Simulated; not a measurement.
## Charge state −1 of H_O in MgO (Fm-3m)

Wanted: the geometry of H_O at charge −1 in MgO (Fm-3m), and the states that it brings. We take a cell of 54 host atoms with 1 O taken out and 1 H put in.

Main program and level: unnamed code; plane-wave PAW DFT, r2SCAN; relaxation and single points of a defect supercell at fixed charge in a uniform background.

## Step 1: The structure

The cell holds 54 atoms: 27 Mg, 26 O and 1 H. Its edges and angles: a = 8.925 Å, b = 8.925 Å, c = 8.925 Å, α = 60.0°, β = 60.0°, γ = 60.0°. It derives from MgO (space group Fm-3m). Nearest the centre at fractional (0.500, 0.500, 0.500): H28 at 0.00 Å, Mg51 at 2.10 Å, Mg47 at 2.10 Å, Mg35 at 2.10 Å, Mg45 at 2.10 Å, Mg29 at 2.10 Å, Mg33 at 2.10 Å, O30 at 2.98 Å. The cell carries charge −1.

Structure file:

```xyz
54
Lattice="0.0000 6.3112 6.3112 6.3112 0.0000 6.3112 6.3112 6.3112 0.0000" Properties=species:S:1:pos:R:3 pbc="T T T"
Mg    0.0000    0.0000    0.0000
O     2.1037    2.1037    2.1037
Mg    2.1037    2.1037    0.0000
O     4.2075    4.2075    2.1037
Mg    4.2075    4.2075    0.0000
O     6.3112    6.3112    2.1037
Mg    2.1037    0.0000    2.1037
O     4.2075    2.1037    4.2075
Mg    4.2075    2.1037    2.1037
O     6.3112    4.2075    4.2075
Mg    6.3112    4.2075    2.1037
O     8.4150    6.3112    4.2075
Mg    4.2075    0.0000    4.2075
O     6.3112    2.1037    6.3112
Mg    6.3112    2.1037    4.2075
O     8.4150    4.2075    6.3112
Mg    8.4150    4.2075    4.2075
O    10.5187    6.3112    6.3112
Mg    0.0000    2.1037    2.1037
O     2.1037    4.2075    4.2075
Mg    2.1037    4.2075    2.1037
O     4.2075    6.3112    4.2075
Mg    4.2075    6.3112    2.1037
O     6.3112    8.4150    4.2075
Mg    2.1037    2.1037    4.2075
O     4.2075    4.2075    6.3112
Mg    4.2075    4.2075    4.2075
H     6.3112    6.3112    6.3112
Mg    6.3112    6.3112    4.2075
O     8.4150    8.4150    6.3112
Mg    4.2075    2.1037    6.3112
O     6.3112    4.2075    8.4150
Mg    6.3112    4.2075    6.3112
O     8.4150    6.3112    8.4150
Mg    8.4150    6.3112    6.3112
O    10.5187    8.4150    8.4150
Mg    0.0000    4.2075    4.2075
O     2.1037    6.3112    6.3112
Mg    2.1037    6.3112    4.2075
O     4.2075    8.4150    6.3112
Mg    4.2075    8.4150    4.2075
O     6.3112   10.5187    6.3112
Mg    2.1037    4.2075    6.3112
O     4.2075    6.3112    8.4150
Mg    4.2075    6.3112    6.3112
O     6.3112    8.4150    8.4150
Mg    6.3112    8.4150    6.3112
O     8.4150   10.5187    8.4150
Mg    4.2075    4.2075    8.4150
O     6.3112    6.3112   10.5187
Mg    6.3112    6.3112    8.4150
O     8.4150    8.4150   10.5187
Mg    8.4150    8.4150    8.4150
O    10.5187   10.5187   10.5187
```

Screening for the image-charge correction: ε∞ = 3.24, ε0 = 10.37, from a response run on this crystal (DFPT, PBEsol) at that run's own cell.

The cell's shortest repeat is 8.9 Å.

## Step 2: Geometry, r2SCAN

Each atom starts 0.05 Å or so off its site in a random direction: a symmetric start keeps its symmetry, and would miss off-centre moves and Jahn–Teller distortions. Forces are taken at one point at (¼, ¼, ¼). The cell holds 1 electron more than the neutral one, with a uniform background that keeps it neutral on the whole.

Contents of qm1.relax/input.yaml:

```yaml
crystal:
  lattice:
    - [0.0, 2.10374764, 2.10374764]
    - [2.10374764, 0.0, 2.10374764]
    - [2.10374764, 2.10374764, 0.0]
  atoms:
    - { symbol: Mg, position: [0.0, 0.0, 0.0] }
    - { symbol: O, position: [0.5, 0.5, 0.5] }
  supercell: [3, 3, 3]
  defects: [{ substitution: { at: 27, symbol: H } }]
total_charge: -1
basis:
  ecutwfc: 500
  xc_grid: 2
hamiltonian:
  xc: r2scan
  pseudopotentials: { kind: paw, paw: { folder: soft_1 } }
kpoints:
  mp_grid: { grid: [1, 1, 1], shift: [0.25, 0.25, 0.25] }
scf:
  occupations: { method: fixed }
  max_iter: 60
output:
  forces: true
  charged_corrections: { epsilon: 3.24, static_epsilon: 10.37 }
relax:
  f_tol: 0.02
  max_steps: 80
  random_displacement: { amplitude: 0.05, seed: 9508 }
checkpoint:
  write: "../qm1.relax.run"
  compress: false
  write_wavefunctions: true
  write_every: 100000
```

Launch:

```bash
> dft run input.yaml --threads 4 --pin off --max-ram 7536MiB --backend cpu --events-out ev --progress --plain --runs-dir out
```

Numbers of over 12 decimals in the logs are rounded to 6 here.

The log of the run:

```text
[... repeated set-up lines and file paths are left out, and long positions are rounded to six places ...]
Engine: dft, aarch64-unknown-linux-gnu
Pseudopotentials: kind: paw
Pseudopotential: Mg, paw, valence charge 10, recommended cutoff 500 eV (meta_gga), soft_1/Mg.paw
Pseudopotential: O, paw, valence charge 6, recommended cutoff 500 eV (meta_gga), soft_1/O.paw
Pseudopotential: H, paw, valence charge 1, recommended cutoff 500 eV (meta_gga), soft_1/H.paw
Functional definition: r2SCAN
  parameter k0 = 0.174
  parameter k1 = 0.065
  parameter a1 = 4.9479
  exchange = r2scan_x(k0 = k0, k1 = k1, a1 = a1)
  correlation = r2scan_c
Crystal: 54 atoms, lattice volume = 502.776 Å³
Basis set: ecut = 500 eV, 12675 PW (Γ), exchange–correlation on 144×144×144 points (8 copies of the dense FFT grid, shifted against one another)
Bands: 268, of which v1, the nominal top of the filled ones, is band 214 counted from 1 (213 counted from 0)
Symmetry: 1 space group operations
k-points: 1
Non-local potential: Mg, projectors of the file, l = 0: 3, l = 1: 2, l = 2: 1
Non-local potential: O, projectors of the file, l = 0: 2, l = 1: 2, l = 2: 1
Non-local potential: H, projectors of the file, l = 0: 2, l = 1: 1
PAW form: soft (Blöchl's): semilocal exchange-correlation on the pseudo side does not see the compensation charge
PAW frozen core: Mg, regenerated for the run's functional (the file was generated under x = pbe(κ = 0.804, μ = 0.219515), c = pbe(β = 0.066725))
PAW frozen core: O, regenerated for the run's functional (the file was generated under x = pbe(κ = 0.804, μ = 0.219515), c = pbe(β = 0.066725))
PAW one-centre angular grid: Mg, 302 points (default); XC on 224 Gauss nodes
PAW one-centre angular grid: O, 302 points (default); XC on 160 Gauss nodes
PAW one-centre angular grid: H, 302 points (default); XC on 160 Gauss nodes
Initial density: superposition of atomic densities (chi_scale 0.1, normalization cell, long waves kept (reshape's long-wave potential 0.34 eV rms))
Initial wavefunctions: pseudopotential atomic-orbital guess
Functional: x = r2scan, c = r2scan; τ floored in thin density (d = 2e-4 eV/Å³)
SCF iter   1: F=—  HF=-66870.639600 eV  |F-HF|=—  |Δ(HF+E_count)|=         —  Δρ=7.44e-2  dr2=1.81e1  dr2_τ=1.64e0  ethr=3.10e-3  ⟨swp⟩=5.0  Hψ=767  notcnv=0  defer=51
preconditioner: auto → Resta (q_TF=auto, 2.656 Å⁻¹)  ε∞=3.0  [insulator: Δε(μ)=0.439 eV  Ē_g=16.863 eV  n_scr=168 (ndim 8)  ℏωp=24.1 eV  f_vac=0.000  ε∞_Penn≈3.0]
SCF iter   2: F=—  HF=-66877.093242 eV  |F-HF|=—  |Δ(HF+E_count)|=    6.45e0  Δρ=3.73e-2  dr2=4.47e0  dr2_τ=2.16e-1  ethr=3.10e-3  ⟨swp⟩=2.0  Hψ=476  notcnv=0  defer=51
SCF iter   3: F=—  HF=-66880.207950 eV  |F-HF|=—  |Δ(HF+E_count)|=    3.11e0  Δρ=1.36e-2  dr2=7.01e-1  dr2_τ=8.50e-2  ethr=1.05e-3  ⟨swp⟩=3.0  Hψ=476  notcnv=0  defer=51
SCF iter   4: F=—  HF=-66880.455839 eV  |F-HF|=—  |Δ(HF+E_count)|=   2.48e-1  Δρ=3.67e-3  dr2=9.23e-2  dr2_τ=5.39e-3  ethr=1.64e-4  ⟨swp⟩=3.0  Hψ=303  notcnv=0  defer=52
SCF iter   5: F=—  HF=-66880.470662 eV  |F-HF|=—  |Δ(HF+E_count)|=   1.48e-2  Δρ=1.10e-3  dr2=4.81e-3  dr2_τ=4.66e-4  ethr=2.16e-5  ⟨swp⟩=3.0  Hψ=370  notcnv=0  defer=52
SCF iter   6: F=—  HF=-66880.473389 eV  |F-HF|=—  |Δ(HF+E_count)|=   2.73e-3  Δρ=4.20e-4  dr2=4.69e-4  dr2_τ=5.84e-5  ethr=1.12e-6  ⟨swp⟩=2.0  Hψ=326  notcnv=0  defer=52
SCF iter   7: F=—  HF=-66880.474088 eV  |F-HF|=—  |Δ(HF+E_count)|=   6.99e-4  Δρ=8.09e-5  dr2=2.10e-5  dr2_τ=2.73e-6  ethr=1.10e-7  ⟨swp⟩=2.0  Hψ=326  notcnv=0  defer=52
SCF iter   8: F=-66880.474115 eV  HF=-66880.474114 eV  |F-HF|=8.00e-7  |Δ(HF+E_count)|=   2.63e-5  Δρ=2.49e-5  dr2=1.77e-6  dr2_τ=2.36e-7  ethr=2.34e-9  ⟨swp⟩=5.0  Hψ=781  notcnv=0
SCF 1 converged in 8 iterations: F = -66880.474115 eV  dr2 = 1.77e-6
  greatest PAW one-centre occupation: 1.000 electrons in one spin orbital (limit 2), on the Mg atom at site 48 (counted from 0), in its partial waves of l = 0
relax step   1: F+E_penalty+E_count = -66880.47411524 eV  Δ(F+E_penalty+E_count) = +0.000e0 eV  max|allowed force component| = 1.381e0 eV/Å  Δτ_max = 0.0000 Å  (8 SCF iters, dr2 threshold 1.00e-5 eV, accepted)
[... the SCF cycles and remarks between the steps are left out from here to the last step ...]
relax step   2: F+E_penalty+E_count = -66881.18433582 eV  Δ(F+E_penalty+E_count) = -7.102e-1 eV  max|allowed force component| = 5.399e-1 eV/Å  Δτ_max = 0.0903 Å  (6 SCF iters, dr2 threshold 1.00e-4 eV, accepted)
relax step   3: F+E_penalty+E_count = -66881.51371369 eV  Δ(F+E_penalty+E_count) = -3.294e-1 eV  max|allowed force component| = 1.745e-1 eV/Å  Δτ_max = 0.1556 Å  (6 SCF iters, dr2 threshold 1.82e-5 eV, accepted)
relax step   4: F+E_penalty+E_count = -66881.55034823 eV  Δ(F+E_penalty+E_count) = -3.663e-2 eV  max|allowed force component| = 2.236e-1 eV/Å  Δτ_max = 0.0614 Å  (6 SCF iters, dr2 threshold 3.18e-6 eV, accepted)
relax step   5: F+E_penalty+E_count = -66881.64066136 eV  Δ(F+E_penalty+E_count) = -9.031e-2 eV  max|allowed force component| = 2.829e-1 eV/Å  Δτ_max = 0.1952 Å  (7 SCF iters, dr2 threshold 5.22e-6 eV, accepted)
relax step   6: F+E_penalty+E_count = -66881.81009804 eV  Δ(F+E_penalty+E_count) = -1.694e-1 eV  max|allowed force component| = 3.964e-1 eV/Å  Δτ_max = 0.1903 Å  (6 SCF iters, dr2 threshold 8.00e-5 eV, accepted)
relax step   7: F+E_penalty+E_count = -66882.01129235 eV  Δ(F+E_penalty+E_count) = -2.012e-1 eV  max|allowed force component| = 3.806e-1 eV/Å  Δτ_max = 0.1925 Å  (5 SCF iters, dr2 threshold 1.00e-4 eV, accepted)
relax step   8: F+E_penalty+E_count = -66882.14076541 eV  Δ(F+E_penalty+E_count) = -1.295e-1 eV  max|allowed force component| = 3.414e-1 eV/Å  Δτ_max = 0.1952 Å  (6 SCF iters, dr2 threshold 1.00e-4 eV, accepted)
relax step   9: F+E_penalty+E_count = -66882.21001048 eV  Δ(F+E_penalty+E_count) = -6.925e-2 eV  max|allowed force component| = 3.843e-1 eV/Å  Δτ_max = 0.1914 Å  (5 SCF iters, dr2 threshold 9.38e-5 eV, accepted)
relax step  10: F+E_penalty+E_count = -66882.26989540 eV  Δ(F+E_penalty+E_count) = -5.988e-2 eV  max|allowed force component| = 2.605e-1 eV/Å  Δτ_max = 0.1370 Å  (5 SCF iters, dr2 threshold 1.00e-4 eV, accepted)
relax step  11: F+E_penalty+E_count = -66882.27594131 eV  Δ(F+E_penalty+E_count) = -6.046e-3 eV  max|allowed force component| = 5.168e-1 eV/Å  Δτ_max = 0.1579 Å  (6 SCF iters, dr2 threshold 3.12e-5 eV, accepted)
relax step  12: F+E_penalty+E_count = -66882.27798703 eV  Δ(F+E_penalty+E_count) = -2.046e-3 eV  max|allowed force component| = 1.847e-1 eV/Å  Δτ_max = 0.1196 Å  (5 SCF iters, dr2 threshold 1.00e-4 eV, accepted)
relax step  13: F+E_penalty+E_count = -66882.30168808 eV  Δ(F+E_penalty+E_count) = -2.370e-2 eV  max|allowed force component| = 4.459e-2 eV/Å  Δτ_max = 0.0782 Å  (5 SCF iters, dr2 threshold 4.36e-6 eV, accepted)
SCF iter   1: F=—  HF=-66882.301588 eV  |F-HF|=—  |Δ(HF+E_count)|=         —  Δρ=3.59e-4  dr2=3.26e-4  dr2_τ=1.16e-3  ethr=1.15e-6  ⟨swp⟩=5.0  Hψ=556  notcnv=0  defer=51
SCF iter   2: F=—  HF=-66882.301724 eV  |F-HF|=—  |Δ(HF+E_count)|=   1.36e-4  Δρ=1.99e-4  dr2=9.78e-5  dr2_τ=7.47e-6  ethr=7.62e-8  ⟨swp⟩=2.0  Hψ=499  notcnv=0  defer=51
SCF iter   3: F=—  HF=-66882.302313 eV  |F-HF|=—  |Δ(HF+E_count)|=   5.89e-4  Δρ=3.51e-5  dr2=3.90e-6  dr2_τ=7.60e-7  ethr=2.29e-8  ⟨swp⟩=2.0  Hψ=431  notcnv=0  defer=50
SCF iter   4: F=—  HF=-66882.302313 eV  |F-HF|=—  |Δ(HF+E_count)|=   2.16e-7  Δρ=1.24e-5  dr2=3.31e-7  dr2_τ=4.65e-8  ethr=9.11e-10  ⟨swp⟩=2.0  Hψ=431  notcnv=0  defer=50
SCF iter   5: F=-66882.302313 eV  HF=-66882.302313 eV  |F-HF|=9.50e-9  |Δ(HF+E_count)|=   1.84e-7  Δρ=3.78e-6  dr2=4.01e-8  dr2_τ=4.83e-9  ethr=2.34e-11  ⟨swp⟩=4.0  Hψ=882  notcnv=0
SCF 14 converged in 5 iterations: F = -66882.302313 eV  dr2 = 4.01e-8
relax step  14: F+E_penalty+E_count = -66882.30231344 eV  Δ(F+E_penalty+E_count) = -6.254e-4 eV  max|allowed force component| = 6.836e-3 eV/Å  Δτ_max = 0.0069 Å  (5 SCF iters, accepted)
NSCF: frozen V_eff on 1 k-points
the band table was solved once a step of the walk had ended and its energy, with any forces and stress, was formed, with the checks that follow a solve (1099 applications of the Hamiltonian). They found nothing against the state; [...]
iter 1 solved again at ethr=9.40e-12 eV; its pass at ethr=3.10e-3 eV (dr2=4.02e-8 eV) is discarded
SCF iter   1: F=—  HF=-66882.302313 eV  |F-HF|=—  |Δ(HF+E_count)|=         —  Δρ=3.78e-6  dr2=4.01e-8  dr2_τ=4.83e-9  ethr=9.40e-12  ⟨swp⟩=1.0  Hψ=747  notcnv=0
SCF iter   2: F=-66882.302313 eV  HF=-66882.302313 eV  |F-HF|=7.77e-9  |Δ(HF+E_count)|=   1.13e-8  Δρ=1.99e-6  dr2=1.18e-8  dr2_τ=1.07e-9  ethr=9.37e-12  ⟨swp⟩=3.0  Hψ=699  notcnv=0
SCF 15 converged in 2 iterations: F = -66882.302313 eV  dr2 = 1.18e-8
NSCF: frozen V_eff on 1 k-points
the band table was solved once a step of the walk had ended and its energy, with any forces and stress, was formed, with the checks that follow a solve (785 applications of the Hamiltonian). They found nothing against the state; [...]
SCF converged after 2 iterations
Free energy (F): -66882.302313 eV
Harris-Foulkes:  -66882.302313 eV  (|F-HF|=7.77e-9)
Internal energy: -66882.302313 eV  (E = F + TS)
E sigma→0 (E₀):  -66882.302313 eV
Fermi energy:    11.853653 eV
--- Per-component energies (eV) ---
  E_band       = -8484.459375
  E_kinetic    = 6468.300582
  E_local      = -45985.531341  (includes V_loc(G=0)·N_el)
  E_nonlocal   = 6612.690082
  E_hartree    = 15340.714489
  E_xc         = -2613.118129
  E_vxc        = -3763.447867  (∫ρ·V_xc dr)
  E_paw        = -12504.122569  (= ΣΔE_a)
  E_vpaw       = -2737.452037  (= ΣTr[D̂ρ^β])
  E_aug_tail   = 0.007279  (compensation charges beyond the density's cutoff)
  E_vtau       = 239.544953  (kinetic-family band-sum trace: ∫τ·v_τ [+ j·A + Jᵃ·Aᵃ] dr)
  E_ewald      = -34199.704620
  E_core_change = -1.538087  (= ΣΔE_core)
  E_smearing   = -0.000000  (= −TS)
  E_closure    = 0.000000  (closes the sum)
  E_deformation_potential = -18.203401  (in the stress; not in F)
  Σ components = -66882.302313   (vs F -66882.302313, Δ=0.00e0)
--- Forces (eV/Å), atoms counted from 1 ---
  atom   1  Mg     0.00114532     0.00057378     0.00130256
  atom   2  O      0.00059253    -0.00027828     0.00059719
  [... 9 atoms left out ...]
  atom  12  O      0.00362925     0.00105275    -0.00009680
  [... 15 atoms left out ...]
  atom  28  H      0.00237528     0.00160061     0.00229219
  atom  29  Mg    -0.00228487    -0.00332034     0.00714367
  atom  30  O      0.00091848     0.00010536     0.00095699
  [... 1 atom left out ...]
  atom  32  O      0.00186970    -0.00101824     0.00349307
  atom  33  Mg    -0.00216234     0.00623898    -0.00225218
  [... 1 atom left out ...]
  atom  35  Mg    -0.00179351    -0.00180132    -0.00091829
  [... 9 atoms left out ...]
  atom  45  Mg     0.00767640    -0.00323940    -0.00256182
  [... 1 atom left out ...]
  atom  47  Mg    -0.00085755    -0.00246429    -0.00094177
  [... 3 atoms left out ...]
  atom  51  Mg    -0.00086018    -0.00190000    -0.00174915
  [... 3 atoms left out ...]
  max |Σ_I F_I| component: 4.73e-2 eV/Å
--- Charged-cell corrections in eV (Makov–Payne, q = -1.000 e, ε = 10.370) ---
  F (periodic)     = -66882.302313  (uncorrected; the corrections below are reported, never added to it)
  E_corr1          = +0.252188  (monopole, q²α_M/2εL)
  F Makov-Payne    = -66882.050125  (F + E_corr1; no measured alignment; for a localised charge, not one spread in a band: unchecked)
  no potential alignment in this run, which stands beside a crystal: run the host's input off dft write-host-input, and read the two finished runs by dft place-levels (neither reads a slab, a wire or a sheet, whose cell leaves a vacuum)
--- Band table (eV) ---
  k-point 0: bands = ["-67.5858", "-67.5631", "-67.5076", "-67.5056", [... 260 left out ...] "21.1082", "21.2575", "21.2616", "21.2616"]
--- Relaxed structure (14 steps of the walk, 14 accepted, 0 SCFs on fresh bases) ---
  F+E_penalty+E_count = -66882.30231344 eV   max|allowed force component| = 6.836e-3 eV/Å
  atoms:
    - { symbol: Mg, position: [0.001765, 0.000633, 0.001868] }
    - { symbol: O, position: [0.168495, 0.167376, 0.168596] }
    [... 9 atoms left out ...]
    - { symbol: O, position: [0.167094, 0.500376, 0.836400] }
    [... 15 atoms left out ...]
    - { symbol: H, position: [0.432554, 0.431347, 0.432657] }
    - { symbol: Mg, position: [0.334888, 0.333746, 0.666836] }
    - { symbol: O, position: [0.501722, 0.500565, 0.838805] }
    [... 1 atom left out ...]
    - { symbol: O, position: [0.501506, 0.835167, 0.167193] }
    - { symbol: Mg, position: [0.334918, 0.665552, 0.335022] }
    [... 1 atom left out ...]
    - { symbol: Mg, position: [0.340354, 0.665802, 0.667056] }
    [... 9 atoms left out ...]
    - { symbol: Mg, position: [0.666736, 0.333746, 0.334984] }
    [... 1 atom left out ...]
    - { symbol: Mg, position: [0.666943, 0.339211, 0.667044] }
    [... 3 atoms left out ...]
    - { symbol: Mg, position: [0.666954, 0.665800, 0.340458] }
    [... 3 atoms left out ...]
```

The job ended after 2.3 min (4 threads of Arm Neoverse V1, shared host; peak memory 1.4 GiB; 8.9 min of CPU time).

Relaxation path:

```tsv
step	energy less that of the first step (eV)	largest force component (eV/Å)
1	0.0000	1.3812
2	-0.7102	0.5399
3	-1.0396	0.1745
4	-1.0762	0.2236
5	-1.1665	0.2829
6	-1.3360	0.3964
7	-1.5372	0.3806
8	-1.6666	0.3414
9	-1.7359	0.3843
10	-1.7958	0.2605
11	-1.8018	0.5168
12	-1.8039	0.1847
13	-1.8276	0.0446
14	-1.8282	0.0068
```

The atoms that moved most (Å, from the sites as typed, ahead of the random displacement, the mean shift of all atoms taken out):

```tsv
atom	dx	dy	dz	length
H28	-0.857	-0.857	-0.857	1.484
O22	-0.093	0.107	-0.093	0.169
O10	0.107	-0.093	-0.093	0.169
O26	-0.093	-0.093	0.106	0.169
Mg27	0.081	0.081	0.081	0.140
O46	0.016	0.039	0.039	0.058
O30	0.039	0.039	0.016	0.058
O34	0.039	0.016	0.039	0.058
```

The largest force component ends at 0.0068 eV/Å, within the tolerance of 0.02 eV/Å. The energy fell by 1.83 eV, counted from the randomly displaced start.

Neighbours of H28 at the end:

```tsv
atom	distance (Å)
Mg29	1.733
Mg45	1.733
Mg33	1.733
Mg27	2.019
O22	2.126
O26	2.126
O10	2.126
Mg47	3.219
Mg51	3.220
Mg35	3.220
```

[end of part 1 of 2]

[Logs are printed without paths, hosts, clocks, repeated set-up lines and the standing remarks that a program may print on its own settings, such as how far it seeks lower states.]

[Hosts, paths, dates, database ids (printed as entryN), source tags and the programs' standing remarks are cut or masked in the printed files.]

[A defect's name tells the site on which it was built; relaxed atoms can leave that site.]

[For some hosts the program warned that the k-mesh of the response run may be too coarse for force constants and the static dielectric constant; such warnings are not shown here.]
